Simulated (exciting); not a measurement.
## Electron–core-hole interaction in the F K spectrum of NaMgF3

Aim: the F K absorption edge of NaMgF3 with the electron–hole interaction treated explicitly, and what each term of the kernel does.

Calculated with exciting sodium; X-ray absorption, core-level Bethe-Salpeter equation, exchange and statically screened direct term, Tamm-Dancoff, all-electron LAPW+lo LDA.

Most raw output is cut from this account.

## Step 1: The starting structure

The structure is cubic, space group Pm-3m (No. 221). Conventional cell: a = 3.951 Å, b = 3.951 Å, c = 3.951 Å, α = 90.00°, β = 90.00°, γ = 90.00°. Nearest to Mg lie 6 F at 1.98 Å. Nearest to Na lie 12 F at 2.79 Å. F has 2 Mg at 1.98 Å and 4 Na at 2.79 Å nearest. Farther neighbours and most contacts between anions are not listed.

Structure file:

```xyz
5
Lattice="3.9508 0.0000 0.0000 0.0000 3.9508 0.0000 0.0000 0.0000 3.9508" Properties=species:S:1:pos:R:3 pbc="T T T"
Mg    1.9754    1.9754    1.9754
Na    0.0000    0.0000    0.0000
F     0.0000    1.9754    1.9754
F     1.9754    0.0000    1.9754
F     1.9754    1.9754    0.0000
```

Differences between curves are given as r.m.s. difference over r.m.s. height.

## Step 2: The self-consistent potential

The species files are the program's own, with muffin-tin radii set in the input.

The input, input.xml:

```
<input>
  <title>NaMgF3</title>
  <structure speciespath="." autormt="false" epslat="1.0e-5">
    <crystal>
      <basevect>7.4660036711 0.0000000000 0.0000000000</basevect>
      <basevect>0.0000000000 7.4660036711 0.0000000000</basevect>
      <basevect>0.0000000000 0.0000000000 7.4660036711</basevect>
    </crystal>
    <species speciesfile="Mg.xml" rmt="2.099">
      <atom coord="0.5000000000 0.5000000000 0.5000000000"/>
    </species>
    <species speciesfile="Na.xml" rmt="2.207">
      <atom coord="0.0000000000 0.0000000000 0.0000000000"/>
    </species>
    <species speciesfile="F.xml" rmt="1.522">
      <atom coord="0.0000000000 0.5000000000 0.5000000000"/>
      <atom coord="0.5000000000 0.0000000000 0.5000000000"/>
      <atom coord="0.5000000000 0.5000000000 0.0000000000"/>
    </species>
  </structure>
  <groundstate do="fromscratch" xctype="LDA_PW" ngridk="4 4 4" rgkmax="7" gmaxvr="14" nempty="8" swidth="0.001" maxscl="100" epsengy="1e-5"/>
</input>
```

Command:

```bash
OMP_NUM_THREADS=1 mpirun -n 2 exciting
```

It took 1.7 min on 2 MPI ranks of Arm Neoverse N1, shared host.

The warnings file holds hints only, no warning.

The mesh shows a gap of 5.63 eV. Core levels (Dirac, from the valence top):

| atom | level | energy (eV) |
| --- | --- | --- |
| Mg | 1s1/2 | -1243.7 |
| Na | 1s1/2 | -1019.3 |
| F | 1s1/2 | -646.8 |

## Step 3: A richer basis for the empty states

Each species file gets more local orbitals, built from u and its energy derivative at 0.15 Ha and u at 0.9 Ha.

input.xml is that of step 2.

The input, SPECIES.xml, added lines:

```
<lo l="L">  <!-- L = 0, 1, 2 -->
  <wf matchingOrder="0" trialEnergy="0.1500" searchE="false"/>
  <wf matchingOrder="1" trialEnergy="0.1500" searchE="false"/>
  <wf matchingOrder="0" trialEnergy="0.9000" searchE="false"/>
</lo>
```

Command:

```bash
OMP_NUM_THREADS=1 mpirun -n 2 exciting
```

Wall time 1.8 min (2 MPI ranks).

Against the first ground state the total energy moves by -9 meV an atom and the gap by -0.01 eV.

## Step 4: Screening, kernels and BSE for F atom 3

The absorber has 2 Mg at 1.98 Å (linear, site symmetry 4/mmm).

input.xml, as its differences from that of step 3:

```diff
@@ -20,3 +20,20 @@
   </structure>
-  <groundstate do="fromscratch" xctype="LDA_PW" ngridk="4 4 4" rgkmax="7" gmaxvr="14" nempty="8" swidth="0.001" maxscl="100" epsengy="1e-5"/>
+  <groundstate do="skip" xctype="LDA_PW" ngridk="4 4 4" rgkmax="7" gmaxvr="14" nempty="8" swidth="0.001" maxscl="100" epsengy="1e-5"/>
+  <xs xstype="BSE" ngridk="4 4 4" ngridq="4 4 4" vkloff="0.097 0.273 0.493" rgkmax="7" nempty="27" gqmax="3" lmaxapwwf="5" lmaxemat="2" broad="0.01654" tevout="true">
+    <energywindow intv="23.531 25.148" points="439"/>
+    <screening screentype="full" nempty="47"/>
+    <BSE xas="true" xasspecies="3" xasatom="1" xasedge="K" bsetype="singlet" nstlxas="1 23"/>
+    <qpointset>
+      <qpoint>0 0 0</qpoint>
+    </qpointset>
+    <plan>
+      <doonly task="xsgeneigvec"/>
+      <doonly task="writepmatxs"/>
+      <doonly task="scrgeneigvec"/>
+      <doonly task="scrwritepmat"/>
+      <doonly task="screen"/>
+      <doonly task="scrcoulint"/>
+      <doonly task="exccoulint"/>
+    </plan>
+  </xs>
 </input>
```

The input, input.xml for the last start (plan only):

```
  <plan>
    <doonly task="bse"/>
  </plan>
```

Command:

```bash
OMP_NUM_THREADS=1 mpirun -n 2 exciting
OMP_NUM_THREADS=2 exciting
```

It took 39 min on 2 MPI ranks.

Wall time by task: xsgeneigvec 47 s, writepmatxs 18 s, scrgeneigvec 46 s, scrwritepmat 9.6 s, screen 8.2 min, scrcoulint 17 min, exccoulint 11 min, bse 39 s.

The F K spectrum of F atom 3 (energy from the Kohn–Sham onset, core level to the lowest empty state found on the meshes used, 652.30 eV; the ground-state mesh sets it, and the shifted mesh has its lowest transition 0.35 eV above it; Im ε scaled to the maximum of the singlet run; cut below the end of the band set):

```csv
E (eV),Im ε
-5.0,0.02
-4.5,0.03
-4.0,0.03
-3.5,0.04
-3.0,0.06
-2.5,0.08
-2.0,0.13
-1.5,0.23
-1.0,0.55
-0.5,0.89
0.0,0.98
0.5,0.74
1.0,0.70
1.5,0.73
2.0,0.78
2.5,0.71
3.0,0.81
3.5,0.87
4.0,0.76
4.5,0.74
5.0,0.73
5.5,0.60
6.0,0.47
6.5,0.43
7.0,0.37
7.5,0.35
8.0,0.35
8.5,0.27
9.0,0.20
9.5,0.15
10.0,0.13
10.5,0.14
11.0,0.13
11.5,0.11
12.0,0.11
12.5,0.12
13.0,0.15
13.5,0.20
14.0,0.20
14.5,0.22
15.0,0.26
15.5,0.26
16.0,0.27
16.5,0.26
17.0,0.24
17.5,0.21
18.0,0.16
18.5,0.14
19.0,0.14
19.5,0.13
20.0,0.11
20.5,0.10
```

Maxima (height): -0.2 eV (1.00), 1.9 eV (0.78), 3.3 eV (0.89), 7.8 eV (0.36) and 16.0 eV (0.27).

The Hamiltonian has 2944 rows. The lowest groups of eigenvalues and the brightest ones, on the scale above (the program counts from the shifted mesh's onset, 0.35 eV higher). Core spinors bring spin-forbidden partners, so dark means forbidden by spin or by symmetry, and the shifted mesh splits states that symmetry would keep together:

| energy (eV) | states within 10 meV | relative strength |
| --- | --- | --- |
| -1.905 | 2 | dark |
| -0.837 | 2 | 0.78 |
| -0.729 | 2 | 1.00 |
| -0.433 | 2 | 0.53 |
| -0.338 | 2 | 0.64 |
| -0.217 | 2 | 0.67 |
| -0.067 | 2 | 0.71 |
| 0.028 | 2 | 0.87 |
| 0.824 | 2 | 0.69 |
| 3.478 | 2 | 0.94 |

## Step 5: Independent particles

input.xml, as its differences from that of step 4:

```diff
@@ -24,3 +24,3 @@
     <screening screentype="full" nempty="47"/>
-    <BSE xas="true" xasspecies="3" xasatom="1" xasedge="K" bsetype="singlet" nstlxas="1 23"/>
+    <BSE xas="true" xasspecies="3" xasatom="1" xasedge="K" bsetype="IP" nstlxas="1 23"/>
     <qpointset>
@@ -29,9 +29,3 @@
     <plan>
-      <doonly task="xsgeneigvec"/>
-      <doonly task="writepmatxs"/>
-      <doonly task="scrgeneigvec"/>
-      <doonly task="scrwritepmat"/>
-      <doonly task="screen"/>
-      <doonly task="scrcoulint"/>
-      <doonly task="exccoulint"/>
+      <doonly task="bse"/>
     </plan>
```

Command:

```bash
OMP_NUM_THREADS=2 exciting
```

Wall time 3 s (2 threads).

Maxima (height): 6.1 eV (0.44), 8.6 eV (0.76), 10.6 eV (1.04), 17.3 eV (0.40) and 18.9 eV (0.43). The spectrum differs from the singlet run by 93 % r.m.s. Moving the earlier curve by +5.8 eV leaves 40 %. The highest maximum lies at 10.6 eV (1.04), against -0.2 eV (1.00).

## Step 6: Exchange alone

input.xml, as its differences from that of step 5:

```diff
@@ -24,3 +24,3 @@
     <screening screentype="full" nempty="47"/>
-    <BSE xas="true" xasspecies="3" xasatom="1" xasedge="K" bsetype="IP" nstlxas="1 23"/>
+    <BSE xas="true" xasspecies="3" xasatom="1" xasedge="K" bsetype="RPA" nstlxas="1 23"/>
     <qpointset>
```

Command:

```bash
OMP_NUM_THREADS=2 exciting
```

It took 39 s on 2 threads.

Maxima (height): 6.1 eV (0.43), 8.6 eV (0.75), 10.6 eV (1.04), 17.3 eV (0.40) and 18.9 eV (0.43). The spectrum differs from the independent-particle run by 2 % r.m.s.

## Step 7: Another input

In this try the input is made faulty on purpose, to show what that does.

input.xml, as its differences from that of step 6:

```diff
@@ -21,6 +21,6 @@
   <groundstate do="skip" xctype="LDA_PW" ngridk="4 4 4" rgkmax="7" gmaxvr="14" nempty="8" swidth="0.001" maxscl="100" epsengy="1e-5"/>
-  <xs xstype="BSE" ngridk="4 4 4" ngridq="4 4 4" vkloff="0.097 0.273 0.493" rgkmax="7" nempty="27" gqmax="3" lmaxapwwf="5" lmaxemat="2" broad="0.01654" tevout="true">
+  <xs xstype="BSE" ngridk="2 2 2" ngridq="2 2 2" vkloff="0 0 0" rgkmax="7" nempty="27" gqmax="3" lmaxapwwf="5" lmaxemat="2" broad="0.01654" tevout="true">
     <energywindow intv="23.531 25.148" points="439"/>
     <screening screentype="full" nempty="47"/>
-    <BSE xas="true" xasspecies="3" xasatom="1" xasedge="K" bsetype="RPA" nstlxas="1 23"/>
+    <BSE xas="true" xasspecies="3" xasatom="1" xasedge="K" bsetype="singlet" nstlxas="1 23"/>
     <qpointset>
@@ -29,3 +29,9 @@
     <plan>
-      <doonly task="bse"/>
+      <doonly task="xsgeneigvec"/>
+      <doonly task="writepmatxs"/>
+      <doonly task="scrgeneigvec"/>
+      <doonly task="scrwritepmat"/>
+      <doonly task="screen"/>
+      <doonly task="scrcoulint"/>
+      <doonly task="exccoulint"/>
     </plan>
```

The input, input.xml for the last start (plan only):

```
  <plan>
    <doonly task="bse"/>
  </plan>
```

Command:

```bash
OMP_NUM_THREADS=1 mpirun -n 2 exciting
OMP_NUM_THREADS=2 exciting
```

Elapsed: 2.8 min, on 2 MPI ranks.

Wall time by task: xsgeneigvec 8.6 s, writepmatxs 5.5 s, scrgeneigvec 8.1 s, scrwritepmat 4.7 s, screen 30 s, scrcoulint 24 s, exccoulint 83 s, bse 1.1 s.

The input has a fault: a coarse mesh through the zone centre samples only symmetric points. In all it changes the k mesh from 4×4×4 to 2×2×2 and mesh offset from shifted to 0 0 0. The spectrum differs from the singlet run by 34 % r.m.s. The highest maximum lies at 0.1 eV (1.56), against -0.2 eV (1.00). The first bright state moves from -0.84 to 0.11 eV. The lowest bare transition of this run lies at 0.00 eV, against 0.35. A coarse mesh samples few band energies, and it inflates the long-range part of the attraction. Symmetric points repeat the same band energies.

| E (eV) | first run | this run |
| --- | --- | --- |
| -5.0 | 0.02 | 0.02 |
| -4.0 | 0.03 | 0.03 |
| -3.0 | 0.06 | 0.05 |
| -2.0 | 0.13 | 0.09 |
| -1.0 | 0.55 | 0.25 |
| 0.0 | 0.98 | 1.44 |
| 1.0 | 0.70 | 0.78 |
| 2.0 | 0.78 | 0.78 |
| 3.0 | 0.81 | 0.58 |
| 4.0 | 0.76 | 0.88 |
| 5.0 | 0.73 | 0.54 |
| 6.0 | 0.47 | 0.84 |
| 7.0 | 0.37 | 0.41 |
| 8.0 | 0.35 | 0.33 |
| 9.0 | 0.20 | 0.22 |
| 10.0 | 0.13 | 0.10 |
| 11.0 | 0.13 | 0.07 |
| 12.0 | 0.11 | 0.10 |
| 13.0 | 0.15 | 0.10 |
| 14.0 | 0.20 | 0.30 |
| 15.0 | 0.26 | 0.17 |
| 16.0 | 0.27 | 0.44 |
| 17.0 | 0.24 | 0.24 |
| 18.0 | 0.16 | 0.15 |
| 19.0 | 0.14 | 0.07 |
| 20.0 | 0.11 | 0.16 |

## Step 8: The levels of theory side by side

```
  level  curve passes 0.15 (eV)  highest maximum (eV)  its height
     IP                     2.1                  10.6        1.04
    RPA                     2.1                  10.6        1.04
singlet                    -1.8                  -0.2        1.00
```

```
E (eV)    IP   RPA  singlet
  -5.0  0.01  0.01     0.02
  -4.0  0.01  0.01     0.03
  -3.0  0.01  0.01     0.06
  -2.0  0.01  0.01     0.13
  -1.0  0.02  0.02     0.55
   0.0  0.03  0.03     0.98
   1.0  0.07  0.06     0.70
   2.0  0.14  0.14     0.78
   3.0  0.25  0.24     0.81
   4.0  0.31  0.30     0.76
   5.0  0.37  0.36     0.73
   6.0  0.44  0.43     0.47
   7.0  0.51  0.50     0.37
   8.0  0.71  0.70     0.35
   9.0  0.70  0.70     0.20
  10.0  0.77  0.77     0.13
  11.0  0.81  0.84     0.13
  12.0  0.39  0.40     0.11
  13.0  0.24  0.24     0.15
  14.0  0.19  0.19     0.20
  15.0  0.18  0.18     0.26
  16.0  0.25  0.25     0.27
  17.0  0.37  0.37     0.24
  18.0  0.34  0.34     0.16
  19.0  0.42  0.43     0.14
  20.0  0.35  0.35     0.11
```

## Step 9: Results

```
absorber and edge   : F K, atom 3
surroundings        : 2 Mg at 1.98 Å (linear, site symmetry 4/mmm)
first bright state  : -0.84 eV from the Kohn–Sham onset, on this mesh
highest maximum     : -0.2 eV
cost of the BSE run : 39 min on 2 MPI ranks of Arm Neoverse N1, shared host; the last task ran on as many threads
```

Is a core exciton bound? Yes on this mesh: the first bright state (over 5 % of the brightest) lies at -0.84 eV from the Kohn–Sham onset and at -1.18 eV from the lowest bare transition of its own mesh; weaker or dark states reach down to -1.91 eV. Exchange alone changes the independent-particle spectrum by 1.7 % r.m.s. Binding energies aren't converged on 64 k points, and fine structure above the first lines is partly noise of the mesh. The kernel cutoff is low for a compact core orbital, so the effect of exchange is a lower bound. The zero comes from the unshifted 4×4×4 ground-state mesh; it is exact only where the band minimum lies on that mesh. The Kohn–Sham onset, 652 eV, is no photon energy: the scale needs a rigid shift. Bands and screening come from semilocal DFT, whose small gap overscreens. Vibrations and energy-dependent lifetimes are left out. The structure is a Materials Project entry, computed there, and may be a hypothetical form.

[Logs are printed without paths, hosts, clocks, repeated set-up lines and the standing remarks that a program may print on its own settings, such as how far it seeks lower states.]

[Hosts, paths, dates, database ids (printed as entryN), source tags and the programs' standing remarks are cut or masked in the printed files.]
